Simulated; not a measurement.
# Sensitivity of the G0W0 gap of SrHfO3 (Pm-3m)

Aim: change settings of a G0W0 run on SrHfO3 (Pm-3m) and see what moves.

Main program and level: unnamed code; G0W0 on LDA, plane waves, PAW; PAW set soft_1.

### 1. The structure

It takes space group Pm-3m (No. 221, cubic). The conventional cell has a = 4.114 Å, b = 4.114 Å, c = 4.114 Å, α = 90.00°, β = 90.00°, γ = 90.00°. Sr has 12 O at 2.91 Å nearest. Nearest to Hf lie 6 O at 2.06 Å. O has 2 Hf at 2.06 Å and 4 Sr at 2.91 Å nearest. Farther neighbours and most contacts between anions are not listed.

The cell and positions come from the Crystallography Open Database and are kept as given unless a step says otherwise. Spin-orbit coupling is left out unless a step names it.

### 2. The base run: 4×4×4 mesh, 55 empty bands, screening to 50 eV, PAW set soft_1 files

Now the one-shot GW correction: screening in the RPA, then the self-energy of the levels asked for. This step takes PAW set soft_1 files.

input.yaml

```yaml
crystal:
  lattice:
    - [4.1138, 0.0, 0.0]
    - [0.0, 4.1138, 0.0]
    - [0.0, 0.0, 4.1138]
  atoms:
    - { symbol: Sr, position: [0.5, 0.5, 0.5] }
    - { symbol: Hf, position: [0.0, 0.0, 0.0] }
    - { symbol: O, position: [0.5, 0.0, 0.0] }
    - { symbol: O, position: [0.0, 0.5, 0.0] }
    - { symbol: O, position: [0.0, 0.0, 0.5] }
kpoints:
  mp_grid: { grid: [4, 4, 4] }
hamiltonian:
  xc: lda
  pseudopotentials: { kind: paw, paw: { folder: soft_1 }, xc_functional: pbe }
scf:
  occupations: { method: fixed }
gw:
  n_empty_bands: 55
  ecut_chi: 50
  qp_bands: [v2, c2]
  qp_kpoints: band_edges
  screening: { model: contour_deformation }
```

On the command line:

```sh
$ dft run input.yaml --threads 4 --pin off --max-ram 138240MiB --backend cuda --events-out ev --progress --plain --runs-dir out --devices 1 --max-vram 26GiB
```

Numbers of over 12 decimals in the logs are rounded to 6 here.

The log of the run:

```text
GPUs: using 1 of 1 available (devices: 1).
Engine: dft, x86_64-unknown-linux-gnu
Pseudopotentials: kind: paw
Pseudopotential: Sr, paw, valence charge 10, recommended cutoff 420 eV (normal), soft_1/Sr.paw
Pseudopotential: Hf, paw, valence charge 26, recommended cutoff 420 eV (normal), soft_1/Hf.paw
Pseudopotential: O, paw, valence charge 6, recommended cutoff 420 eV (normal), soft_1/O.paw
Functional definition: SPW92
  exchange = slater_x
  correlation = pw_c
device memory: the entry about to start is reckoned to put 1.4 GiB on a device that reports 69.2 GiB free (of which the cap on the GPU budget leaves the run 26.0 GiB)
GPU FFT provider: cuFFT
GPU libraries: cuBLAS 13.8.2, cuFFT 12.4.0, cuSOLVER 12.3.4
Crystal: 5 atoms, lattice volume = 69.619 Å³
Basis set: ecut = 420 eV, 1357 PW (Γ)
Bands: 33, of which v1, the nominal top of the filled ones, is band 27 counted from 1 (26 counted from 0)
Symmetry: 48 space group operations
Space group: Pm-3m (ITA 221), of the structure as read, at distance tolerance 4.1e-5 Å
k-points: 10 of 64
Non-local potential: Sr, projectors of the file, l = 0: 3, l = 1: 2, l = 2: 2
Non-local potential: Hf, projectors of the file, l = 0: 3, l = 1: 2, l = 2: 2, l = 3: 3
Non-local potential: O, projectors of the file, l = 0: 2, l = 1: 2, l = 2: 1
PAW form: soft (Blöchl's): semilocal exchange-correlation on the pseudo side does not see the compensation charge
PAW frozen core: Sr, regenerated for the run's functional, and the local potential with it (the file was generated under x = pbe(κ = 0.804, μ = 0.219515), c = pbe(β = 0.066725))
PAW frozen core: Hf, regenerated for the run's functional, and the local potential with it (the file was generated under x = pbe(κ = 0.804, μ = 0.219515), c = pbe(β = 0.066725))
PAW frozen core: O, regenerated for the run's functional, and the local potential with it (the file was generated under x = pbe(κ = 0.804, μ = 0.219515), c = pbe(β = 0.066725))
PAW one-centre angular grid: Sr, 110 points (default); XC on 64 Gauss nodes
PAW one-centre angular grid: Hf, 590 points (default); XC on 64 Gauss nodes
PAW one-centre angular grid: O, 110 points (default); XC on 64 Gauss nodes
Initial density: superposition of atomic densities (chi_scale 0.1, normalization cell, long waves kept (reshape's long-wave potential 0.00 eV rms))
Initial wavefunctions: pseudopotential atomic-orbital guess
GPU buffer pool allocated for 27000 grid points (all kernels)
GPU transforms: local potential and band sums: pruned to the plane-wave sphere, on 27×27×27
Functional: x = slater, c = lda
SCF iter   1: F=—  HF=-20598.510228 eV  |F-HF|=—  |Δ(HF+E_count)|=         —  Δρ=9.21e-2  dr2=4.90e0  ethr=3.10e-3  ⟨swp⟩=5.1  Hψ=1218  notcnv=0  defer=30
[...]
E_vxc        = -683.369512  (∫ρ·V_xc dr)
  E_paw        = -10506.986606  (= ΣΔE_a)
  E_vpaw       = -253.640357  (= ΣTr[D̂ρ^β])
  E_aug_tail   = 0.002473  (compensation charges beyond the density's cutoff)
  E_ewald      = -5863.927668
  E_core_change = 3.041987  (= ΣΔE_core)
  E_smearing   = -0.000000  (= −TS)
  E_closure    = -0.000000  (closes the sum)
  Σ components = -20597.121635   (vs F -20597.121635, Δ=0.00e0)
--- Band table (eV; the first three rows and the last of 10) ---
  k-point 0: bands = [... 23 lower, 9.0500, 9.8362, 9.8362, 9.8362, 13.6639, 13.6639, 13.6639, 14.5000, ... 2 higher]
  k-point 1: bands = [... 23 lower, 8.5163, 8.6845, 9.6996, 9.6996, 13.9101, 14.9759, 14.9759, 15.5409, ... 2 higher]
  k-point 2: bands = [... 23 lower, 7.9931, 8.3731, 9.6301, 9.6301, 14.2264, 16.4163, 16.5255, 16.5255, ... 2 higher]
  k-point 9: bands = [... 23 lower, 6.5012, 10.0249, 10.0249, 10.0249, 16.1883, 16.1883, 16.1883, 18.1515, ... 2 higher]
--- G₀W₀: contour deformation, 6 samples at zero and on the imaginary axis and 1 off it, 64 q-points, 55 empty bands' worth ---
  eigenvalues of the whole cell's RPA ε∞ on this k-mesh (on a slab, of 1 + 4πα/V) = 4.5343, 4.5343, 4.5343; static W/v taken at q = 0 is 0.220543
  bands read: the sum over 82 bands ends inside a degenerate multiplet in 3 slots, whose members it reads at an even weight; the widest, k=0: bands 81 to 83 (counted from 1) at 2/3 each
  gw.qp_kpoints: band_edges: 7 of 10 stored k-points solved, in 1 pass; an edge of the gap read off the rows below is read off those points alone
    valence top: of the k-points left out ik 6 came nearest to being solved in a further pass, in band 27 (counted from 1, as in the quasiparticle table): it holds the edge there only if its correction is more favourable than any solved in that band by at least 0.515 eV; those differ by 0.104 eV
    conduction bottom: of the k-points left out ik 3 came nearest to being solved in a further pass, in band 29 (counted from 1, as in the quasiparticle table): it holds the edge there only if its correction is more favourable than any solved in that band by at least 1.449 eV; those differ by 0.365 eV
    ik  band        ε_KS         Σx   Σc(E_QP)       V_xc       Z   E_QP_lin       E_QP  E_QP is
     0    26      9.8362   -27.9716     4.9774   -22.7656  0.7717     9.6071     9.6077  root
     0    27      9.8362   -27.9716     4.9774   -22.7656  0.7717     9.6071     9.6077  root
     0    28     13.6639    -9.7614    -4.0496   -15.5334  0.8308    15.4149    15.3863  root
     0    29     13.6639    -9.7614    -4.0496   -15.5334  0.8308    15.4149    15.3863  root
     1    26      9.6996   -27.8594     4.9869   -22.6297  0.7714     9.4561     9.4568  root
     1    27      9.6996   -27.8594     4.9869   -22.6297  0.7714     9.4561     9.4568  root
     1    28     13.9101   -10.0615    -4.1153   -15.9351  0.8287    15.6993    15.6683  root
     1    29     14.9759   -11.3810    -4.0361   -17.2559  0.8164    16.8531    16.8147  root
[...]
9    26     10.0249   -25.6385     4.7470   -20.7402  0.7657     9.8732     9.8734  root
     9    27     10.0249   -25.6385     4.7470   -20.7402  0.7657     9.8732     9.8734  root
     9    28     16.1883    -7.6165    -4.2092   -13.5270  0.8337    17.9211    17.8895  root
     9    29     16.1883    -7.6165    -4.2092   -13.5270  0.8337    17.9211    17.8895  root
[key lines of the parts left out:]
SCF converged after 9 iterations
Free energy (F): -20597.121635 eV
Fermi energy:    10.024861 eV
```

Elapsed: 5.6 s, on 1 × NVIDIA H100 80GB HBM3 (shared by 3 runs) with 4 threads of AMD EPYC 7R13 (Zen 3), shared host; peak memory 1 GiB; 6.6 s of CPU time.

In the SCF lines HF is the Harris–Foulkes energy and dr2 the Hartree energy of the density residual, in eV; the loop may stop once dr2 is under the threshold and the program's other checks hold. Hψ counts applications of the Hamiltonian.

Numbers from this step:

- bands summed: 82
- RPA ε∞ on this mesh (eigenvalues): 4.534, 4.534, 4.534
- plane waves in the screening matrix: 57
- q-points in the mesh: 64
- G0W0 gap on the mesh: 5.513 eV
- k of the valence top: -0.5, -0.5, -0.5
- k of the conduction bottom: 0, 0, 0
- starting gap on the mesh: 3.639 eV
- Z at the valence top: 0.7657
- Z at the conduction bottom: 0.8308
- least direct G0W0 gap on the computed points: 5.779 eV

The gap on the mesh goes from 3.64 eV to 5.51 eV, a correction of +1.87 eV. Between the two edge states, bare exchange in place of the xc potential would open the gap by 10.67 eV, and correlation takes back 8.80 eV.

### 3. Variant: no symmetry

Edit input.yaml of step 2 so:

```diff
@@ -11,2 +11,3 @@
     - { symbol: O, position: [0.0, 0.0, 0.5] }
+  symmetry: { detect: false }
 kpoints:
@@ -19,4 +20,4 @@
 gw:
-  n_empty_bands: 55
-  ecut_chi: 50
+  n_empty_bands: 73
+  ecut_chi: 60
   qp_bands: [v2, c2]
```

The log of the run:

```text
GPUs: using 1 of 1 available (devices: 1).
[...]
GPU FFT provider: cuFFT
GPU libraries: cuBLAS 13.8.2, cuFFT 12.4.0, cuSOLVER 12.3.4
Crystal: 5 atoms, lattice volume = 69.619 Å³
Basis set: ecut = 420 eV, 1357 PW (Γ)
Bands: 33, of which v1, the nominal top of the filled ones, is band 27 counted from 1 (26 counted from 0)
Symmetry: 1 space group operations
k-points: 36 of 64 (time reversal used)
[...]
GPU buffer pool allocated for 27000 grid points (all kernels)
[...]
SCF iter   1: F=—  HF=-20598.510461 eV  |F-HF|=—  |Δ(HF+E_count)|=         —  Δρ=9.21e-2  dr2=4.90e0  ethr=3.10e-3  ⟨swp⟩=4.9  Hψ=4415  notcnv=0  defer=113
[...]
SCF iter  11: F=-20597.121635 eV  HF=-20597.121635 eV  |F-HF|=9.82e-11  |Δ(HF+E_count)|=   2.82e-8  Δρ=9.85e-7  dr2=6.46e-10  ethr=1.85e-10  ⟨swp⟩=1.0  Hψ=3227  notcnv=0
SCF 1 converged in 11 iterations: F = -20597.121635 eV  dr2 = 6.46e-10
[...]
NSCF: frozen V_eff on 36 k-points
[...]
G₀W₀ screening: q 1/36
[... further progress lines ...]
SCF converged after 11 iterations
Free energy (F): -20597.121635 eV
[...]
Internal energy: -20597.121635 eV  (E = F + TS)
E sigma→0 (E₀):  -20597.121635 eV
Fermi energy:    10.024835 eV
[...]
--- Band table (eV; the first three rows and the last of 36) ---
  k-point 0: bands = [... 23 lower, 9.0500, 9.8362, 9.8362, 9.8362, 13.6641, 13.6641, 13.6641, 14.5000, ... 2 higher]
  k-point 1: bands = [... 23 lower, 8.5163, 8.6845, 9.6996, 9.6996, 13.9103, 14.9760, 14.9760, 15.5409, ... 2 higher]
  k-point 2: bands = [... 23 lower, 7.9931, 8.3731, 9.6301, 9.6301, 14.2266, 16.4163, 16.5257, 16.5257, ... 2 higher]
  k-point 35: bands = [... 23 lower, 6.5012, 10.0248, 10.0248, 10.0248, 16.1882, 16.1882, 16.1882, 18.1516, ... 2 higher]
[...]
0    26      9.8362   -27.9718     4.9471   -22.7658  0.7694     9.5765     9.5773  root
     0    27      9.8362   -27.9718     4.9471   -22.7658  0.7694     9.5765     9.5773  root
     0    28     13.6641    -9.7612    -4.1731   -15.5333  0.8294    15.2873    15.2630  root
     0    29     13.6641    -9.7612    -4.1731   -15.5333  0.8294    15.2873    15.2630  root
     1    26      9.6996   -27.8596     4.9544   -22.6298  0.7692     9.4234     9.4243  root
     1    27      9.6996   -27.8596     4.9544   -22.6298  0.7692     9.4234     9.4243  root
     1    28     13.9103   -10.0614    -4.2407   -15.9350  0.8272    15.5695    15.5431  root
     1    29     14.9760   -11.3808    -4.1521   -17.2558  0.8145    16.7322    16.6989  root
[...]
35    26     10.0248   -25.6386     4.7078   -20.7401  0.7630     9.8338     9.8342  root
    35    27     10.0248   -25.6386     4.7078   -20.7401  0.7630     9.8338     9.8342  root
    35    28     16.1882    -7.6165    -4.3328   -13.5271  0.8321    17.7926    17.7659  root
    35    29     16.1882    -7.6165    -4.3328   -13.5271  0.8321    17.7926    17.7659  root
```

It took 16 s on 1 × NVIDIA H100 80GB HBM3 (shared by 3 runs) with 4 threads; peak memory 1.1 GiB.

The G0W0 gap on the mesh is 5.429 eV.

Against the base:

```csv
setting,base,variant
empty bands,55,73
screening cutoff (eV),50,60
symmetry detection,-,false
```

```
                                    quantity  variant   base
                    starting gap on the mesh    3.639  3.639
                        G0W0 gap on the mesh    5.429  5.513
least direct G0W0 gap on the computed points    5.686  5.779
                        Z at the valence top    0.763  0.766
                  Z at the conduction bottom    0.829  0.831
```

### 4. Results

| Quantity | Value |
| --- | --- |
| base | 5.51 eV, 5.6 s |
| no symmetry | 5.43 eV, 16 s |

In words: No symmetry: the gap moves by −0.08 eV and the time by a factor of 2.9. The variant differs from the base in empty bands, screening cutoff and symmetry detection together, so the change can't be laid to one of them. Symmetry itself changes the cost, not the physics. All runs here use a coarse mesh and modest cutoffs; they test settings and are not final values. The 4×4×4 mesh is coarse for this cell (its supercell is 16 Å along the shortest edge). The RPA ε∞ on it, from the LDA start, is 4.53; such meshes misread the long-range screening, most where the gap is narrow. This is the ideal cubic cell; many perovskites, halides above all, are cubic only on average, and local tilts or off-centring can widen the gap. The many-body steps are scalar-relativistic: spin-orbit coupling is not in them.

[Paths, hosts, dates, memory and timing lines, banners, echoed tables and standing remarks are left out of the program output.]

[Logs are printed without paths, hosts, clocks, repeated set-up lines and the standing remarks that a program may print on its own settings, such as how far it seeks lower states.]

[Runs of the session that timed out or met a known fault of the program may be left out.]

[Cells called generated may have been cut or substituted from an entry of the Crystallography Open Database or the Materials Project.]

[Hosts, paths, dates, database ids (printed as entryN), source tags and the programs' standing remarks are cut or masked in the printed files.]
